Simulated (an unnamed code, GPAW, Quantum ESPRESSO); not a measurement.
# TiSi2: valence-band photoemission, part 6 of 8

What would valence photoemission of TiSi2 look like, and what sets its shape?

unnamed code, Quantum ESPRESSO 7.5 and GPAW 26.7.0; DFT, PBE, plane-wave PAW, default files, scalar-relativistic (the session's first sound run).

So far. Step 2 (Self-consistent run, DOS and bands): At the Fermi level the DOS is 2.18 states/eV a cell, and on the broadened curves Ti 3d holds 70 % of the total there. Step 5 (The same cell in Quantum ESPRESSO): The run ends at a pressure of 2.25 GPa, with forces up to 0.20 eV/Å.

The database entry behind the starting cell is an old determination (1939), so it need not match the best structure at ambient conditions.

### Step 8. Quantum ESPRESSO: bands

Level of this step: DFT, PBE, plane waves, ultrasoft GBRV pseudopotentials, scalar-relativistic (Quantum ESPRESSO).

The bands are solved at chosen points on the fixed potential.

bands.in

```
&control
  calculation = 'bands'
  prefix = 'pes'
  outdir = './tmp'
  pseudo_dir = './pp'
  verbosity = 'high'
/
&system
  ibrav = 0
  nat = 6
  ntyp = 2
  ecutwfc = 40.0
  ecutrho = 200.0
  occupations = 'smearing'
  nbnd = 36
  smearing = 'fd'
  degauss = 0.00367
/
&electrons
  conv_thr = 6e-09
  mixing_beta = 0.5
  electron_maxstep = 120
  diago_full_acc = .true.
/
ATOMIC_SPECIES
Ti 47.8670 ti_pbe_v1.4.uspp.F.UPF
Si 28.0850 si_pbe_v1.uspp.F.UPF
CELL_PARAMETERS angstrom
 0.000000000 4.118000000 4.261500000
 2.386500000 0.000000000 4.261500000
 2.386500000 4.118000000 0.000000000
ATOMIC_POSITIONS crystal
Ti 0.500000000 0.500000000 0.500000000
Ti 0.750000000 0.750000000 0.750000000
Si 0.833000000 0.167000000 0.833000000
Si 0.167000000 0.833000000 0.167000000
Si 0.417000000 0.083000000 0.417000000
Si 0.083000000 0.417000000 0.083000000
K_POINTS crystal
95
 0.00000000 0.00000000 0.00000000 1
 0.05000000 0.00000000 0.05000000 1
 0.10000000 0.00000000 0.10000000 1
 0.15000000 0.00000000 0.15000000 1
 0.20000000 0.00000000 0.20000000 1
 0.25000000 0.00000000 0.25000000 1
 ! [... 87 more points ...]
 0.45000000 0.45000000 0.45000000 1
 0.50000000 0.50000000 0.50000000 1
```

Run with:

```console
$ OMP_NUM_THREADS=1 mpirun -n 2 pw.x -nk 2 -in bands.in > bands.out
```

What it wrote:

```text
[banner, memory and clock lines left out]
Program PWSCF v.7.5 starts

          URL

     Atomic positions and unit cell read from directory:
     ./tmp/pes.save/

     Message from routine setup:
     using ibrav=0 with symmetry is DISCOURAGED, use correct ibrav instead

     G-vector sticks info

     bravais-lattice index     =            0
     lattice parameter (alat)  =      11.1986  a.u.
     unit-cell volume          =     565.2452 (a.u.)^3
     number of atoms/cell      =            6
     number of atomic types    =            2
     number of electrons       =        40.00
     number of Kohn-Sham states=           36
     kinetic-energy cutoff     =      40.0000  Ry
     charge density cutoff     =     200.0000  Ry
     Exchange-correlation= SLA  PW   PBE  PBE
                           (   1   4   3   4   0   0   0)

     celldm(1)=  11.198649  celldm(2)=   0.000000  celldm(3)=   0.000000
     celldm(4)=   0.000000  celldm(5)=   0.000000  celldm(6)=   0.000000

     crystal axes: (cart. coord. in units of alat)
               a(1) = (   0.000000   0.694896   0.719111 )
               a(2) = (   0.402712   0.000000   0.719111 )
               a(3) = (   0.402712   0.694896   0.000000 )

     reciprocal axes: (cart. coord. in units 2 pi/alat)
               b(1) = ( -1.241582  0.719533  0.695303 )
               b(2) = (  1.241582 -0.719533  0.695303 )
               b(3) = (  1.241582  0.719533 -0.695303 )

     PseudoPot. # 1 for Ti read from file:
     ./pp/ti_pbe_v1.4.uspp.F.UPF
     Pseudo is Ultrasoft + core correction, Zval = 12.0
     Generated by new atomic code, or converted to UPF format
     Using radial grid of  851 points,  6 beta functions with:
                l(1) =   0
                l(2) =   0
                l(3) =   1
                l(4) =   1
                l(5) =   2
                l(6) =   2
     Q(r) pseudized with  6 coefficients,  rinner =    1.000   1.000   1.000
                                                       1.000   1.000

     PseudoPot. # 2 for Si read from file:
     ./pp/si_pbe_v1.uspp.F.UPF
     Pseudo is Ultrasoft + core correction, Zval =  4.0
     Generated by new atomic code, or converted to UPF format
     Using radial grid of  899 points,  6 beta functions with:
                l(1) =   0
                l(2) =   0
                l(3) =   1
                l(4) =   1
                l(5) =   2
                l(6) =   2
     Q(r) pseudized with  8 coefficients,  rinner =    0.900   0.900   0.900
                                                       0.900   0.900

     atomic species   valence    mass     pseudopotential
     Ti               12.00    47.86700     Ti( 1.00)
     Si                4.00    28.08500     Si( 1.00)

      8 Sym. Ops., with inversion, found ( 4 have fractional translation)

                                    s                        frac. trans.

      isym =  1     identity

 cryst.   s( 1) = (     1          0          0      )
                  (     0          1          0      )
                  (     0          0          1      )

 cart.    s( 1) = (  1.0000000 -0.0000000  0.0000000 )
                  ( -0.0000000  1.0000000  0.0000000 )
                  ( -0.0000000  0.0000000  1.0000000 )

      isym =  2     180 deg rotation - cart. axis [0,0,1]

 cryst.   s( 2) = (     0          1         -1      )
                  (     1          0         -1      )
                  (     0          0         -1      )

 cart.    s( 2) = ( -1.0000000  0.0000000  0.0000000 )
                  (  0.0000000 -1.0000000  0.0000000 )
                  (  0.0000000 -0.0000000  1.0000000 )

      isym =  3     180 deg rotation - cart. axis [0,1,0]

 cryst.   s( 3) = (     0         -1          1      )
                  (     0         -1          0      )
                  (     1         -1          0      )

 cart.    s( 3) = ( -1.0000000 -0.0000000 -0.0000000 )
                  (  0.0000000  1.0000000 -0.0000000 )
                  (  0.0000000  0.0000000 -1.0000000 )

      isym =  4     180 deg rotation - cart. axis [1,0,0]

 cryst.   s( 4) = (    -1          0          0      )
                  (    -1          0          1      )
                  (    -1          1          0      )

 cart.    s( 4) = (  1.0000000  0.0000000 -0.0000000 )
                  ( -0.0000000 -1.0000000 -0.0000000 )
                  ( -0.0000000 -0.0000000 -1.0000000 )

      isym =  5     inversion

 cryst.   s( 5) = (    -1          0          0      )    f =( -0.2500000 )
                  (     0         -1          0      )       ( -0.2500000 )
                  (     0          0         -1      )       ( -0.2500000 )

 cart.    s( 5) = ( -1.0000000  0.0000000 -0.0000000 )    f =( -0.2013560 )
                  (  0.0000000 -1.0000000 -0.0000000 )       ( -0.3474478 )
                  (  0.0000000 -0.0000000 -1.0000000 )       ( -0.3595553 )

      isym =  6     inv. 180 deg rotation - cart. axis [0,0,1]

 cryst.   s( 6) = (     0         -1          1      )    f =( -0.2500000 )
                  (    -1          0          1      )       ( -0.2500000 )
                  (     0          0          1      )       ( -0.2500000 )

 cart.    s( 6) = (  1.0000000 -0.0000000 -0.0000000 )    f =( -0.2013560 )
                  ( -0.0000000  1.0000000 -0.0000000 )       ( -0.3474478 )
                  ( -0.0000000  0.0000000 -1.0000000 )       ( -0.3595553 )

      isym =  7     inv. 180 deg rotation - cart. axis [0,1,0]

 cryst.   s( 7) = (     0          1         -1      )    f =( -0.2500000 )
                  (     0          1          0      )       ( -0.2500000 )
                  (    -1          1          0      )       ( -0.2500000 )

 cart.    s( 7) = (  1.0000000  0.0000000  0.0000000 )    f =( -0.2013560 )
                  ( -0.0000000 -1.0000000  0.0000000 )       ( -0.3474478 )
                  ( -0.0000000 -0.0000000  1.0000000 )       ( -0.3595553 )

      isym =  8     inv. 180 deg rotation - cart. axis [1,0,0]

 cryst.   s( 8) = (     1          0          0      )    f =( -0.2500000 )
                  (     1          0         -1      )       ( -0.2500000 )
                  (     1         -1          0      )       ( -0.2500000 )

 cart.    s( 8) = ( -1.0000000 -0.0000000  0.0000000 )    f =( -0.2013560 )
                  (  0.0000000  1.0000000  0.0000000 )       ( -0.3474478 )
                  (  0.0000000  0.0000000  1.0000000 )       ( -0.3595553 )

   Cartesian axes

     site n.     atom                  positions (alat units)
         1        Ti     tau(   1) = (   0.4027121   0.6948956   0.7191106  )
         2        Ti     tau(   2) = (   0.6040681   1.0423434   1.0786660  )
[...]
Computing kpt #:    15  of    48 on this pool

     Computing kpt #:    16  of    48 on this pool

[...]
Computing kpt #:    41  of    48 on this pool

     Computing kpt #:    42  of    48 on this pool

     Computing kpt #:    43  of    48 on this pool

     Computing kpt #:    44  of    48 on this pool

     Computing kpt #:    45  of    48 on this pool

     Computing kpt #:    46  of    48 on this pool

     Computing kpt #:    47  of    48 on this pool

     Computing kpt #:    48  of    48 on this pool

     ethr =  1.50E-11,  avg # of iterations = 36.4

     End of band structure calculation

          k = 0.0000 0.0000 0.0000 (  2403 PWs)   bands (ev):

   -43.5819 -43.5530 -19.9735 -19.9564 -19.8784 -19.8634 -19.8457 -19.8420
     0.0635   5.7987   6.9399   7.2926   7.8288   8.8034   8.8612  10.0167
    10.4060  10.7053  10.9337  11.1484  11.7201  14.6779  15.8638  15.9605
    16.0459  16.0827  16.3446  16.3894  16.5281  16.8275  16.9284  17.0812
    17.3185  19.7223  19.7628  23.0052

          k =-0.0000 0.0720-0.0000 (  2421 PWs)   bands (ev):

   -43.5817 -43.5532 -19.9732 -19.9558 -19.8799 -19.8630 -19.8450 -19.8429
     0.0851   5.7475   6.7436   7.2993   8.1084   8.7825   8.7889  10.0150
    10.4922  10.7227  10.9535  11.1065  11.6947  14.6497  15.8657  15.9292
    16.0383  16.0644  16.3371  16.3613  16.5837  16.8208  17.0617  17.0688
    17.2605  19.7839  19.9320  22.9084

          k =-0.0000 0.1439-0.0000 (  2427 PWs)   bands (ev):

   -43.5812 -43.5537 -19.9722 -19.9541 -19.8839 -19.8620 -19.8453 -19.8431
     0.1499   5.5466   6.5084   7.3197   8.5916   8.6350   8.7472  10.0111
    10.6985  10.7683  10.9985  11.0107  11.6275  14.5683  15.8425  15.8678
    15.9483  16.0701  16.3038  16.4029  16.7063  16.8008  17.0129  17.1538
    17.4064  19.9578  20.3635  22.6456

          k =-0.0000 0.2159 0.0000 (  2429 PWs)   bands (ev):

   -43.5803 -43.5546 -19.9706 -19.9511 -19.8896 -19.8604 -19.8493 -19.8408
     0.2572   5.1764   6.4352   7.3537   8.3570   8.6832   9.2029  10.0078
    10.8199  10.8771  10.9332  11.0994  11.5452  14.4496  15.7297  15.8544
    15.8600  16.0259  16.3764  16.4448  16.7723  16.8452  16.9604  17.0815
    17.8751  20.2083  20.9215  22.2737

          k =-0.0000 0.2878-0.0000 (  2418 PWs)   bands (ev):

[...]
18.4475  20.4558  21.4159  21.8476

          k = 0.0000 0.3598 0.0000 (  2428 PWs)   bands (ev):

[...]
19.0983  20.5446  21.1912  21.4121

          k =-0.0000 0.4317 0.0000 (  2420 PWs)   bands (ev):

[...]
19.7976  20.4183  20.4330  21.0037

          k = 0.0000 0.5037-0.0000 (  2400 PWs)   bands (ev):

[...]
19.6918  20.2300  20.4458  20.6501

          k =-0.0000 0.5756-0.0000 (  2394 PWs)   bands (ev):

[...]
19.1368  20.0873  20.1783  20.3692

          k = 0.0000 0.6476-0.0000 (  2408 PWs)   bands (ev):

[...]
18.9314  19.5871  20.0266  20.1698

          k = 0.0000 0.7195 0.0000 (  2400 PWs)   bands (ev):

[...]
19.1246  19.1246  20.0547  20.0547

          k = 0.0000 0.7195 0.0695 (  2402 PWs)   bands (ev):

[...]
19.1736  19.1736  20.0791  20.0791

          k = 0.0000 0.7195 0.1391 (  2408 PWs)   bands (ev):

[...]
19.3202  19.3202  20.1425  20.1425

          k = 0.0000 0.7195 0.2086 (  2420 PWs)   bands (ev):

[...]
19.5555  19.5555  20.2161  20.2161

          k = 0.0000 0.7195 0.2781 (  2414 PWs)   bands (ev):

[...]
19.8286  19.8286  20.2624  20.2624

          k = 0.0000 0.7195 0.3477 (  2428 PWs)   bands (ev):

[...]
19.8772  19.8772  20.3500  20.3500

          k = 0.0000 0.7195 0.4172 (  2412 PWs)   bands (ev):

[...]
k = 0.0000 0.7195 0.4867 (  2414 PWs)   bands (ev):

[...]
k = 0.0000 0.7195 0.5562 (  2420 PWs)   bands (ev):

[...]
k = 0.0000 0.7195 0.6258 (  2432 PWs)   bands (ev):

[...]
k = 0.0000 0.7195 0.6953 (  2438 PWs)   bands (ev):

[...]
k = 0.0000 0.6476 0.6953 (  2426 PWs)   bands (ev):

[...]
k =-0.0000 0.5756 0.6953 (  2434 PWs)   bands (ev):

[...]
k = 0.0000 0.5037 0.6953 (  2434 PWs)   bands (ev):

[...]
k =-0.0000 0.4317 0.6953 (  2418 PWs)   bands (ev):

[...]
k = 0.0000 0.3598 0.6953 (  2416 PWs)   bands (ev):

[...]
k =-0.0000 0.2159 0.6953 (  2408 PWs)   bands (ev):

[...]
k =-0.0000 0.0720 0.6953 (  2400 PWs)   bands (ev):

[...]
k =-0.0000 0.0000 0.6258 (  2402 PWs)   bands (ev):

[...]
k =-0.0000 0.0000 0.4867 (  2396 PWs)   bands (ev):

[...]
k = 0.0000-0.0000 0.4172 (  2380 PWs)   bands (ev):

[...]
k = 0.0000-0.0000 0.2086 (  2410 PWs)   bands (ev):

[...]
k = 0.1024 0.0000-0.0000 (  2417 PWs)   bands (ev):

[...]
k = 0.2048 0.0000-0.0000 (  2411 PWs)   bands (ev):

[...]
k = 0.3072-0.0000 0.0000 (  2405 PWs)   bands (ev):

[...]
k = 0.4096 0.0000-0.0000 (  2413 PWs)   bands (ev):

[...]
k = 0.5120-0.0000 0.0000 (  2403 PWs)   bands (ev):

[...]
k = 0.6144-0.0000 0.0000 (  2405 PWs)   bands (ev):

[...]
k = 0.7168 0.0000-0.0000 (  2427 PWs)   bands (ev):

[...]
k = 0.8192 0.0000-0.0000 (  2425 PWs)   bands (ev):

[...]
k = 1.0240-0.0000 0.0000 (  2417 PWs)   bands (ev):

[...]
k = 0.0218 0.7195 0.6953 (  2424 PWs)   bands (ev):

[...]
k = 0.0000 0.7195 0.6953 (  2438 PWs)   bands (ev):

[...]
k = 0.0000 0.7195 0.0000 (  2400 PWs)   bands (ev):

[...]
k = 0.0607 0.7195 0.0000 (  2408 PWs)   bands (ev):

[...]
k = 0.1214 0.7195-0.0000 (  2416 PWs)   bands (ev):

[...]
k = 0.1821 0.7195-0.0000 (  2410 PWs)   bands (ev):

[...]
19.6882  19.6882  19.8001  19.8001

          k = 0.2428 0.7195 0.0000 (  2426 PWs)   bands (ev):

[...]
19.5518  19.5518  20.0986  20.0986

          k = 0.3035 0.7195 0.0000 (  2434 PWs)   bands (ev):

[...]
19.4016  19.4016  20.3833  20.3833

          k = 0.3642 0.7195-0.0000 (  2430 PWs)   bands (ev):

[...]
19.2876  19.2876  20.5847  20.5847

          k = 0.4249 0.7195-0.0000 (  2428 PWs)   bands (ev):

[...]
19.2182  19.2182  20.7005  20.7005

          k = 0.4856 0.7195 0.0000 (  2422 PWs)   bands (ev):

[...]
19.1925  19.1925  20.7602  20.7602

          k = 0.5463 0.7195-0.0000 (  2416 PWs)   bands (ev):

[...]
15.5158  15.5158  15.6533  15.6533  17.2607  17.2607  18.1096  18.1096
    19.2172  19.2172  20.8011  20.8011

          k = 0.6070 0.7195-0.0000 (  2424 PWs)   bands (ev):

   -43.5673 -43.5673 -19.9427 -19.9427 -19.9052 -19.9052 -19.8401 -19.8401
     2.7678   2.7678   4.7658   4.7658   9.9672   9.9672  10.3296  10.3296
    10.9165  10.9165  11.3177  11.3177  14.0554  14.0554  14.7988  14.7988
    15.4712  15.4712  15.7655  15.7655  17.2024  17.2024  18.2154  18.2154
    19.3137  19.3137  20.8582  20.8582

          k = 0.6346 0.0000 0.6953 (  2424 PWs)   bands (ev):

   -43.5673 -43.5673 -19.9427 -19.9427 -19.9052 -19.9052 -19.8401 -19.8401
     2.7678   2.7678   4.7658   4.7658   9.9672   9.9672  10.3296  10.3296
    10.9165  10.9165  11.3177  11.3177  14.0554  14.0554  14.7988  14.7988
[... further rows ...]
```

The electronic bands at the labelled points (eV, zero at the Fermi level; # counts the bands kept):

```tsv
point	#9	#10	#11	#12	#13	#14	#15	#16
Γ	-2.25	-1.95	-1.72	-1.50	-0.93	2.02	3.21	3.31
halfway	-1.87	-1.52	-1.47	-1.32	-1.14	1.62	2.93	3.09
Y	-2.41	-2.41	-0.85	-0.85	1.27	1.27	3.29	3.29
halfway	-1.11	-1.11	-0.73	-0.73	0.97	0.97	2.64	2.64
T	-1.26	-1.26	-0.66	-0.66	0.93	0.93	2.29	2.29
halfway	-1.32	-1.32	-0.55	-0.55	0.79	0.79	2.04	2.04
Z	-1.61	-1.61	-1.03	-1.03	0.81	0.81	3.23	3.23
halfway	-1.77	-1.66	-1.63	-1.34	-1.10	1.42	3.16	3.20
Γ	-2.25	-1.95	-1.72	-1.50	-0.93	2.02	3.21	3.31
halfway	-2.11	-0.33	-0.23	0.07	0.12	1.56	1.68	2.06
Σ0	-1.38	-0.44	0.01	0.08	0.82	1.00	1.82	2.57
jump to U0	-1.38	-0.44	0.01	0.08	0.82	1.00	1.82	2.57
halfway	-1.03	-0.84	-0.59	-0.28	0.91	0.95	2.06	2.50
T	-1.26	-1.26	-0.66	-0.66	0.93	0.93	2.29	2.29
jump to Y	-2.41	-2.41	-0.85	-0.85	1.27	1.27	3.29	3.29
halfway	-1.55	-1.55	-1.18	-1.18	1.35	1.35	2.81	2.81
C0	-1.74	-1.74	-1.34	-1.34	1.40	1.40	2.15	2.15
jump to A0	-1.74	-1.74	-1.34	-1.34	1.40	1.40	2.15	2.15
halfway	-1.75	-1.75	-1.17	-1.17	1.24	1.24	1.83	1.83
Z	-1.61	-1.61	-1.03	-1.03	0.81	0.81	3.23	3.23
jump to Γ	-2.25	-1.95	-1.72	-1.50	-0.93	2.02	3.21	3.31
halfway	-1.80	-1.42	-1.22	-1.02	-0.36	1.41	2.66	2.73
L	-1.98	-1.09	-0.05	0.17	1.04	1.36	1.78	2.25
```

Of the bands kept, 4 cross the Fermi level on this path.

(Continued in part 7 of 8.)

[Logs are printed without paths, hosts, clocks, repeated set-up lines and the standing remarks that a program may print on its own settings, such as how far it seeks lower states.]

[Hosts, paths, dates, database ids (printed as entryN), source tags and the programs' standing remarks are cut or masked in the printed files.]

[Maps of the electrostatic potential energy from the unnamed code leave out the sawtooth potential of an applied field or a dipole correction, so their vacuum need not be flat; work functions include it.]

[Peak lists hold at most the 14 tallest peaks of each spectrum; further lines can be left out.]
